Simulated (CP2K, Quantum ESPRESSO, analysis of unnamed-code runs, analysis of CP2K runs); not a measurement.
# Si_i (8-fold void) in SiO2 (P3_121): how far do the levels depend on the basis and the functional? (CP2K), part 2 of 2

We place the charge-transition levels of Si_i (8-fold void) in SiO2 (P3_121) with atom-centred orbitals, then repeat the energies at other levels of method to see what holds. Model: a cell of 72 host atoms with 1 Si put in.

CP2K 2026.2; CP2K Gaussian and plane waves DFT, PBEsol, SR-DZVP basis, GTH potentials; charged supercells in a uniform background, point-charge correction with alignment at far sites; the defect is named by its starting site, which the atom put in leaves on relaxing, at some charges or all; energies and band edges count from a defect-free reference that was run again at each level.

So far. Step 2 (Band edges): The gap at this level is 6.62 eV. The plane-wave run of the sampling test gives 5.89 eV with the same functional, on its own k-points and positions; whether basis, potentials, k-points or positions make the difference was not traced.

## 3. Relaxing each charge state (continued)

Level of this step: CP2K Gaussian and plane waves DFT, PBEsol, SR-DZVP basis, GTH potentials; relaxation of all atoms of a defect supercell at fixed charge in a uniform background (CP2K).

The steps of the relaxation (22 of 26):

| step | energy less that of the first step (eV) |
| --- | --- |
| 0 | 0.0000 |
| 1 | -0.7901 |
| 2 | -0.9475 |
| 4 | -1.0914 |
| 5 | -1.1470 |
| 6 | -1.1890 |
| 7 | -1.2260 |
| 8 | -1.2534 |
| 10 | -1.2725 |
| 11 | -1.2790 |
| 12 | -1.2861 |
| 13 | -1.2948 |
| 14 | -1.2995 |
| 15 | -1.3050 |
| 17 | -1.3108 |
| 18 | -1.3147 |
| 19 | -1.3058 |
| 20 | -1.3200 |
| 21 | -1.3225 |
| 23 | -1.3281 |
| 24 | -1.3303 |
| 25 | -1.3296 |

The atoms that moved most (Å, the mean shift of all atoms taken out):

```csv
atom,dx,dy,dz,length
O48,0.205,-0.212,-0.077,0.305
O46,-0.097,-0.219,0.088,0.255
O13,0.232,0.002,-0.056,0.239
O25,-0.001,0.129,-0.190,0.230
Si73,-0.164,0.158,-0.018,0.229
O52,-0.090,-0.011,0.198,0.218
O50,0.061,-0.199,-0.056,0.215
O9,0.188,0.047,0.023,0.195
```

Neighbours of Si73 at the end:

```
atom  distance (Å)
 O48         1.923
 O72         1.958
Si41         2.531
 O13         2.537
 Si1         2.545
 O46         2.585
 O52         2.705
 O25         2.717
```

Energies on the run's own zero. States near gap, by row:

| spin | k | band | energy (eV) | filled by count |
| --- | --- | --- | --- | --- |
| up | 0 | 190 | 1.754 | 1 |
| up | 0 | 191 | 1.783 | 1 |
| up | 0 | 192 | 1.798 | 1 |
| up | 0 | 193 | 2.724 | 1 |
| up | 0 | 194 | 4.797 | 1 |
| up | 0 | 195 | 7.54 | 0 |
| up | 0 | 196 | 8.008 | 0 |
| up | 0 | 197 | 8.393 | 0 |
| up | 0 | 198 | 9.172 | 0 |
| down | 0 | 189 | 1.7 | 1 |
| down | 0 | 190 | 1.756 | 1 |
| down | 0 | 191 | 1.786 | 1 |
| down | 0 | 192 | 1.806 | 1 |
| down | 0 | 193 | 3.058 | 1 |
| down | 0 | 194 | 5.609 | 0 |
| down | 0 | 195 | 7.761 | 0 |
| down | 0 | 196 | 8.121 | 0 |
| down | 0 | 197 | 8.449 | 0 |

The states that were run, at the zone centre alone, on 1 thread of Arm Neoverse V2, shared host:

```
charge  moment (μB)        outcome  structures computed  largest displacement of a host atom from its site (Å)  lowest empty less highest filled level (eV)
     0            0      converged                   21                                                   0.40                                         3.12
    +3            1  not converged                    -                                                      -                                            -
    +2            0      converged                   43                                                   0.43                                         3.77
    +4            0      converged                   27                                                   0.67                                         3.93
    +1            1      converged                   26                                                   0.29                                         0.81
```

Against the host's sites the lattice moves most at charge +4 (0.67 Å); the smallest move among the states is 0.29 Å.

At charge +2 the atom put in ends 1.43 Å from where it was put, so the defect's name tells the start alone.

## 4. Corrections and levels

A charged cell interacts with its images and the background. The point-charge term, screened by the static dielectric constant, takes that out, and the potential far from the defect is aligned with the host's. Chemical potentials: O (O2 molecule) and Si (diamond), run alike.

By state, in eV; the first energy still holds the atoms taken out or put in:

| charge | moment (μB) | energy over the host, electrons at the valence top | point-charge term | potential shift at far sites | its spread | correction |
| --- | --- | --- | --- | --- | --- | --- |
| 0 | 0 | -101.549 | 0.000 | - | - | 0.000 |
| +1 | 1 | -104.973 | 0.449 | 0.166 | 0.097 | 0.614 |
| +2 | 0 | -109.569 | 1.794 | 0.043 | 0.124 | 1.880 |
| +4 | 0 | -114.588 | 7.176 | -0.021 | 0.126 | 7.093 |

Potentials at atomic sites for charge +1, some of the atoms; distances and the model charge refer to the site on which the defect was built:

| atom | distance from that site (Å) | potential less the host's (eV) | point-charge model (eV) |
| --- | --- | --- | --- |
| O48 | 1.981 | -1.465 | -0.704 |
| O25 | 2.693 | 0.150 | -0.300 |
| O7 | 3.535 | 0.007 | -0.052 |
| O45 | 4.000 | 0.134 | 0.010 |
| O10 | 4.651 | 0.383 | 0.073 |
| Si3 | 5.077 | 0.210 | 0.115 |
| O29 | 5.229 | 0.395 | 0.164 |
| O18 | 5.417 | 0.339 | 0.186 |
| Si23 | 5.705 | 0.400 | 0.201 |
| O30 | 6.286 | 0.324 | 0.221 |
| Si20 | 7.291 | 0.426 | 0.255 |

Over the charge states the far sites scatter by a standard deviation of up to 0.13 eV about the model, a measure of how poorly the alignment is known.

Limit set by the element alone; other compounds of these elements are not counted. Chemical potentials from the elements' reference states: O 0.00 eV, Si -8.13 eV. Formation energy by charge state (O-rich; gap 6.62 eV):

| charge | at valence top (eV) | at conduction bottom (eV) | correction included (eV) |
| --- | --- | --- | --- |
| +4 | 7.52 | 34.01 | 7.09 |
| +2 | 7.32 | 20.57 | 1.88 |
| +1 | 10.65 | 17.28 | 0.61 |
| 0 | 13.46 | 13.46 | 0.00 |

```json
{"Fermi level (eV)": "0.00", "lowest formation energy (eV)": "7.32"}
{"Fermi level (eV)": "0.60", "lowest formation energy (eV)": "8.53"}
{"Fermi level (eV)": "1.20", "lowest formation energy (eV)": "9.73"}
{"Fermi level (eV)": "1.80", "lowest formation energy (eV)": "10.93"}
{"Fermi level (eV)": "2.41", "lowest formation energy (eV)": "12.13"}
{"Fermi level (eV)": "3.01", "lowest formation energy (eV)": "13.34"}
{"Fermi level (eV)": "3.62", "lowest formation energy (eV)": "13.46"}
{"Fermi level (eV)": "4.22", "lowest formation energy (eV)": "13.46"}
{"Fermi level (eV)": "4.82", "lowest formation energy (eV)": "13.46"}
{"Fermi level (eV)": "5.42", "lowest formation energy (eV)": "13.46"}
{"Fermi level (eV)": "6.02", "lowest formation energy (eV)": "13.46"}
{"Fermi level (eV)": "6.62", "lowest formation energy (eV)": "13.46"}
```

Limit set by the element alone; other compounds of these elements are not counted. Chemical potentials from the elements' reference states: Si 0.00 eV, O -4.07 eV. Formation energies (Si-rich), with the Fermi level at the valence top and at the conduction bottom (gap 6.62 eV):

```
charge  at valence top (eV)  at conduction bottom (eV)  correction included (eV)
    +4                -0.61                      25.88                      7.09
    +2                -0.81                      12.44                      1.88
    +1                 2.52                       9.14                      0.61
     0                 5.33                       5.33                      0.00
```

(Fermi level (eV), lowest formation energy (eV)): (0.00, -0.81), (0.60, 0.39), (1.20, 1.60), (1.80, 2.80), (2.41, 4.00), (3.01, 5.21), (3.62, 5.33), (4.22, 5.33), (4.82, 5.33), (5.42, 5.33), (6.02, 5.33), (6.62, 5.33)

So at this level: (+4/+2) at -0.10 eV (2.51 without the correction), (+2/+1) at 3.33 eV (4.60 without the correction) and (+1/0) at 2.81 eV (3.42 without the correction), in a gap of 6.62 eV. (+4/+2) lies outside the gap, so the charge beyond is not the lowest at any Fermi level in the gap, within the error of the correction. Charge +3 was not obtained, so a level that spans it is only the mean of those that it hides. Charge +1 is not the lowest at any Fermi level, so the levels next to it are not crossed: the charge changes at (+2/0), 3.07 eV. At the zone centre alone a defect band is sampled at one point, which in cells of this size can move these levels by tenths of an eV or more.

## 5. CP2K, HSE06, UZH-DZVP, ADMM, Γ

PBEsol makes the gap too small and spreads bound carriers. HSE06 mixes in exact exchange, which the auxiliary density matrix method (ADMM) makes affordable here, with the basis and potentials made for hybrids (UZH-DZVP); a short PBE run supplies the starting orbitals and screens the integrals. The structures are kept, so only the electrons respond.

Input file defect.inp:

```
&GLOBAL
  PROJECT defect
  RUN_TYPE ENERGY
  PRINT_LEVEL LOW
&END GLOBAL
&FORCE_EVAL
  METHOD QS
  &DFT
    BASIS_SET_FILE_NAME BASIS_MOLOPT_UZH
    BASIS_SET_FILE_NAME BASIS_ADMM_UZH
    POTENTIAL_FILE_NAME POTENTIAL_UZH
    CHARGE 2
    &AUXILIARY_DENSITY_MATRIX_METHOD
      ADMM_TYPE ADMM2
      EXCH_CORRECTION_FUNC PBEX
    &END AUXILIARY_DENSITY_MATRIX_METHOD
    WFN_RESTART_FILE_NAME start-RESTART.wfn
    &MGRID
      CUTOFF 500
      REL_CUTOFF 45
      NGRIDS 5
    &END MGRID
    &QS
      METHOD GPW
      MIN_PAIR_LIST_RADIUS -1
      EPS_DEFAULT 1.0E-10
    &END QS
    &SCF
      SCF_GUESS RESTART
      EPS_SCF 1.0E-6
      MAX_SCF 16
      &OT ON
        MINIMIZER DIIS
        PRECONDITIONER FULL_SINGLE_INVERSE
        ENERGY_GAP 0.001
      &END OT
      &OUTER_SCF ON
        EPS_SCF 1.0E-6
        MAX_SCF 12
      &END OUTER_SCF
    &END SCF
    &XC
      &XC_FUNCTIONAL
        &HYB_GGA_XC_HSE06
        &END HYB_GGA_XC_HSE06
      &END XC_FUNCTIONAL
      &HF
        FRACTION 0.25
        &SCREENING
          EPS_SCHWARZ 1.0E-6
          SCREEN_ON_INITIAL_P T
        &END SCREENING
        &MEMORY
          MAX_MEMORY 1265
        &END MEMORY
        &INTERACTION_POTENTIAL
          POTENTIAL_TYPE SHORTRANGE
          OMEGA 0.11
        &END INTERACTION_POTENTIAL
      &END HF
    &END XC
    &PRINT
      &MULLIKEN ON
        &EACH
          QS_SCF 0
          GEO_OPT 0
          CELL_OPT 0
          MD 0
        &END EACH
        ADD_LAST NUMERIC
      &END MULLIKEN
      &MO_CUBES ON
        NHOMO 8
        NLUMO 5
        WRITE_CUBE F
        &EACH
          QS_SCF 0
          GEO_OPT 0
          CELL_OPT 0
          MD 0
        &END EACH
        ADD_LAST NUMERIC
      &END MO_CUBES
      &E_DENSITY_CUBE ON
        STRIDE 2 2 2
        &EACH
          QS_SCF 0
          GEO_OPT 0
          CELL_OPT 0
          MD 0
        &END EACH
        ADD_LAST NUMERIC
      &END E_DENSITY_CUBE
      &V_HARTREE_CUBE ON
        STRIDE 2 2 2
        &EACH
          QS_SCF 0
          GEO_OPT 0
          CELL_OPT 0
          MD 0
        &END EACH
        ADD_LAST NUMERIC
      &END V_HARTREE_CUBE
    &END PRINT
  &END DFT
  &SUBSYS
    &CELL
      A 9.8299324000 0.0000000000 0.0000000000
      B 0.0000000000 8.5129712000 0.0000000000
      C 0.0000000000 0.0000000000 10.8626022000
      PERIODIC XYZ
    &END CELL
    &COORD
      Si  1.5238620000 2.4759620000 -0.1180120000
      Si  3.8004760000 6.5056070000 0.0348700000
[... 10 atom lines left out ...]
      O   1.6196300000 1.2779320000 1.0911230000
[... 11 atom lines left out ...]
      O   0.4363040000 1.7818030000 9.7091650000
[... 22 atom lines left out ...]
      O   8.9543190000 2.8984520000 2.3242370000
[... 3 atom lines left out ...]
      O   8.1825780000 0.5064190000 2.8981500000
[... 19 atom lines left out ...]
      O   7.8202840000 2.4263590000 10.3483900000
      Si  9.6814090000 0.1858500000 0.8291830000
    &END COORD
    &KIND Si
      BASIS_SET DZVP-MOLOPT-PBE0-GTH-q4
      POTENTIAL GTH-PBE0-q4
      BASIS_SET AUX_FIT admm-dz-q4
    &END KIND
    &KIND O
      BASIS_SET DZVP-MOLOPT-PBE0-GTH-q6
      POTENTIAL GTH-PBE0-q6
      BASIS_SET AUX_FIT admm-dz-q6
    &END KIND
    &PRINT
      &ATOMIC_COORDINATES ON
      &END ATOMIC_COORDINATES
      &CELL ON
      &END CELL
    &END PRINT
  &END SUBSYS
  &PRINT
    &FORCES ON
    &END FORCES
  &END PRINT
&END FORCE_EVAL
```

Input file start.inp:

```
&GLOBAL
  PROJECT start
  RUN_TYPE ENERGY
  PRINT_LEVEL LOW
&END GLOBAL
&FORCE_EVAL
  METHOD QS
  &DFT
    BASIS_SET_FILE_NAME BASIS_MOLOPT_UZH
    BASIS_SET_FILE_NAME BASIS_ADMM_UZH
    POTENTIAL_FILE_NAME POTENTIAL_UZH
    CHARGE 2
    &MGRID
      CUTOFF 500
      REL_CUTOFF 45
      NGRIDS 5
    &END MGRID
    &QS
      METHOD GPW
      EPS_DEFAULT 1.0E-10
    &END QS
    &SCF
      SCF_GUESS ATOMIC
      EPS_SCF 1.0E-4
      MAX_SCF 16
      &OT ON
        MINIMIZER DIIS
        PRECONDITIONER FULL_ALL
        ENERGY_GAP 0.001
      &END OT
      &OUTER_SCF ON
        EPS_SCF 1.0E-4
        MAX_SCF 12
      &END OUTER_SCF
    &END SCF
    &XC
      &XC_FUNCTIONAL PBE
      &END XC_FUNCTIONAL
    &END XC
    &PRINT
      &MULLIKEN ON
        &EACH
          QS_SCF 0
          GEO_OPT 0
          CELL_OPT 0
          MD 0
        &END EACH
        ADD_LAST NUMERIC
      &END MULLIKEN
      &MO_CUBES ON
        NHOMO 8
        NLUMO 5
        WRITE_CUBE F
        &EACH
          QS_SCF 0
          GEO_OPT 0
          CELL_OPT 0
          MD 0
        &END EACH
        ADD_LAST NUMERIC
      &END MO_CUBES
    &END PRINT
  &END DFT
  &SUBSYS
    &CELL
      A 9.8299324000 0.0000000000 0.0000000000
      B 0.0000000000 8.5129712000 0.0000000000
      C 0.0000000000 0.0000000000 10.8626022000
      PERIODIC XYZ
    &END CELL
    &COORD
      Si  1.5238620000 2.4759620000 -0.1180120000
      Si  3.8004760000 6.5056070000 0.0348700000
[... 10 atom lines left out ...]
      O   1.6196300000 1.2779320000 1.0911230000
[... 11 atom lines left out ...]
      O   0.4363040000 1.7818030000 9.7091650000
[... 22 atom lines left out ...]
      O   8.9543190000 2.8984520000 2.3242370000
[... 3 atom lines left out ...]
      O   8.1825780000 0.5064190000 2.8981500000
[... 19 atom lines left out ...]
      O   7.8202840000 2.4263590000 10.3483900000
      Si  9.6814090000 0.1858500000 0.8291830000
    &END COORD
    &KIND Si
      BASIS_SET DZVP-MOLOPT-PBE0-GTH-q4
      POTENTIAL GTH-PBE0-q4
    &END KIND
    &KIND O
      BASIS_SET DZVP-MOLOPT-PBE0-GTH-q6
      POTENTIAL GTH-PBE0-q6
    &END KIND
    &PRINT
      &ATOMIC_COORDINATES ON
      &END ATOMIC_COORDINATES
      &CELL ON
      &END CELL
    &END PRINT
  &END SUBSYS
  &PRINT
    &FORCES ON
    &END FORCES
  &END PRINT
&END FORCE_EVAL
```

Run with:

```console
$ OMP_NUM_THREADS=1 cp2k.psmp -i start.inp -o start.out
$ OMP_NUM_THREADS=1 cp2k.psmp -i defect.inp -o defect.out
```

Numbers of over 12 decimals in the logs are rounded to 6 here.

The program printed:

```text
CP2K| version string:                                       CP2K version 2026.2
 CP2K| Input file name                                                defect.inp

[...]
GLOBAL| Basis set file name                                    BASIS_MOLOPT_UZH
 GLOBAL| Potential file name                                       POTENTIAL_UZH
[...]
GLOBAL| Project name                                                     defect
 GLOBAL| Run type                                                         ENERGY
[...]
GLOBAL| Total number of message passing processes                             1
 GLOBAL| Number of threads for this process                                    1
[...]
CELL| Volume [angstrom^3]:                                           909.003532
 CELL| Vector a [angstrom]:       9.830     0.000     0.000   |a| =     9.829932
 CELL| Vector b [angstrom]:       0.000     8.513     0.000   |b| =     8.512971
 CELL| Vector c [angstrom]:       0.000     0.000    10.863   |c| =    10.862602
 CELL| Angle (b,c), alpha [degree]:                                    90.000000
 CELL| Angle (a,c), beta  [degree]:                                    90.000000
 CELL| Angle (a,b), gamma [degree]:                                    90.000000
 CELL| Numerically orthorhombic:                                             YES
 CELL| Periodicity                                                           XYZ

[...]
TOTAL NUMBERS AND MAXIMUM NUMBERS

  Total number of            - Atomic kinds:                                   2
                             - Atoms:                                         73
                             - Shell sets:                                    73
[...]
Hartree-Fock Exchange energy:                               -37.015924

  Total energy:                                              -871.598416

  outer SCF iter =    1 RMS gradient =   0.53E-06 energy =       -871.5984156453
  outer SCF loop converged in   1 iterations or   10 steps

 The electron density is written in Cube    file format to the file:

 defect-ELECTRON_DENSITY-1_0.cube

 !-----------------------------------------------------------------------------!
                     Mulliken Population Analysis

 #  Atom  Element  Kind  Atomic population                           Net charge
       1     Si       1          2.614363                              1.385637
       2     Si       1          2.660407                              1.339593
       3     Si       1          2.617158                              1.382842
[...]
72     O        2          6.674760                             -0.674760
      73     Si       1          2.917199                              1.082801
 # Total charge                            386.000000                  2.000000

 !-----------------------------------------------------------------------------!

  Eigenvalues of the occupied subspace spin            1
 ---------------------------------------------
      -0.77322706     -0.76490962     -0.74425790     -0.74345129
      -0.74249900     -0.73938384     -0.73265184     -0.73153842
      -0.72942999     -0.72847139     -0.72554412     -0.72408457
[...]
0.02265229      0.02423085      0.02570616      0.02655887
       0.06437707
 Fermi Energy [eV] :    1.751789

  Using OT eigensolver for additional unoccupied orbitals spin            1
  Lowest Eigenvalues of the unoccupied subspace spin            1
 -----------------------------------------------------
 OT| Eigensolver reached convergence in 147 iterations
       0.24977290      0.25901283      0.31496552      0.33624965
       0.37656328

 HOMO - LUMO gap [eV] :    5.044877

 ENERGY| Total FORCE_EVAL ( QS ) energy [hartree]           -871.598416
```

By state, in eV; the first energy still holds the atoms taken out or put in:

```
charge  moment (μB)  energy over the host, electrons at the valence top  point-charge term  potential shift at far sites  its spread  correction
     0            0                                            -101.119              0.000                             -           -       0.000
    +1            1                                            -105.616              0.449                         0.179       0.102       0.627
    +2            0                                            -111.467              1.794                         0.059       0.128       1.911
    +4            0                                            -118.255              7.176                         0.010       0.127       7.214
```

Against the first level the gap goes from 6.62 to 7.93 eV, and the level that moves most, (+2/+1), from 3.33 to 4.57 eV; counted from the conduction bottom it moves by 0.07 eV, so it follows the conduction band more closely, by this count alone (no common zero is set between the two levels of method). Charge +1 is not the lowest at any Fermi level, so the levels next to it are not crossed: the charge changes at (+2/0), 4.22 eV.

## 6. Side by side

Gap and levels in eV, each above its own valence top:

```
               level of method   gap  (+4/+2)  (+2/+1)  (+1/0)           runs
      CP2K, PBEsol, SR-DZVP, Γ  6.62    -0.10     3.33    2.81    relaxations
CP2K, HSE06, UZH-DZVP, ADMM, Γ  7.93     0.74     4.57    3.87  single points
```

Values below zero or above the gap of their row lie outside the gap.

## 7. Summary of results

```json
{
 "gap of the host (CP2K, PBEsol)": "6.62 eV",
 "gap with HSE06": "7.93 eV",
 "level (plus 4/plus 2), CP2K, PBEsol, SR-DZVP, Γ": "-0.10 eV above the valence top, near a band edge before or after the correction",
 "level (plus 2/0), CP2K, PBEsol, SR-DZVP, Γ": "3.07 eV above the valence top",
 "level (plus 4/plus 2), CP2K, HSE06, UZH-DZVP, ADMM, Γ": "0.74 eV above the valence top",
 "level (plus 2/0), CP2K, HSE06, UZH-DZVP, ADMM, Γ": "4.22 eV above the valence top"
}
```

In words: At the level trusted most (CP2K, HSE06, UZH-DZVP, ADMM, Γ) the charge changes at 0.74 eV (+4/+2) and 4.22 eV (+2/0) above the valence top, in a gap of 7.93 eV. Charge +3 was not obtained at that level, so a level that spans it is only the mean of the two that it hides, and no sign that this charge is unstable. HSE06, with its own basis and potentials, opens the gap by 1.31 eV, and the levels move by 0.84 to 1.24 eV against the valence top (levels between neighbouring charges, crossed or not); a relaxation under the hybrid, not done here, would move them further. CP2K warns that the screened exchange reaches further than half the cell and that total energies may suffer; neither this nor the small auxiliary basis was tested against a larger cell or plane waves, so the hybrid's gap and levels are rough. Not obtained: charge +3 with moment 1 μB (not converged). The formation energy turns negative for some Fermi levels (Si-rich), which would push the Fermi level away from there. Only the charges 0, +1, +2 and +4 were placed; others may be stable too. With its standard share of exact exchange, a screened hybrid still makes the gap of so wide-gap an insulator too small, which bears on the distance of the levels from both edges. Keep in mind: sampling at the zone centre alone can move energies of charged and open-shell states by tenths of an eV or more in cells of this size; the images are only 8.5 Å apart; where a gas molecule sets a chemical potential or the host's formation energy, its binding is uncorrected.

[Logs are printed without paths, hosts, clocks, repeated set-up lines and the standing remarks that a program may print on its own settings, such as how far it seeks lower states.]

[Hosts, paths, dates, database ids (printed as entryN), source tags and the programs' standing remarks are cut or masked in the printed files.]

[For some hosts the program warned that the k-mesh of the response run may be too coarse for force constants and the static dielectric constant; such warnings are not shown here.]

[Charge tables in the logs are Mulliken or Hirshfeld populations, whose sizes and signs can differ; where basis functions stand at a vacancy, SIESTA counts their charge against the missing atom's valence.]

[In relaxation paths of CP2K, step 0 can be the structure after the first move, since the trajectory file begins there, and the last row can be the final structure solved once more.]

[This study's Quantum ESPRESSO runs used version 7.5.]
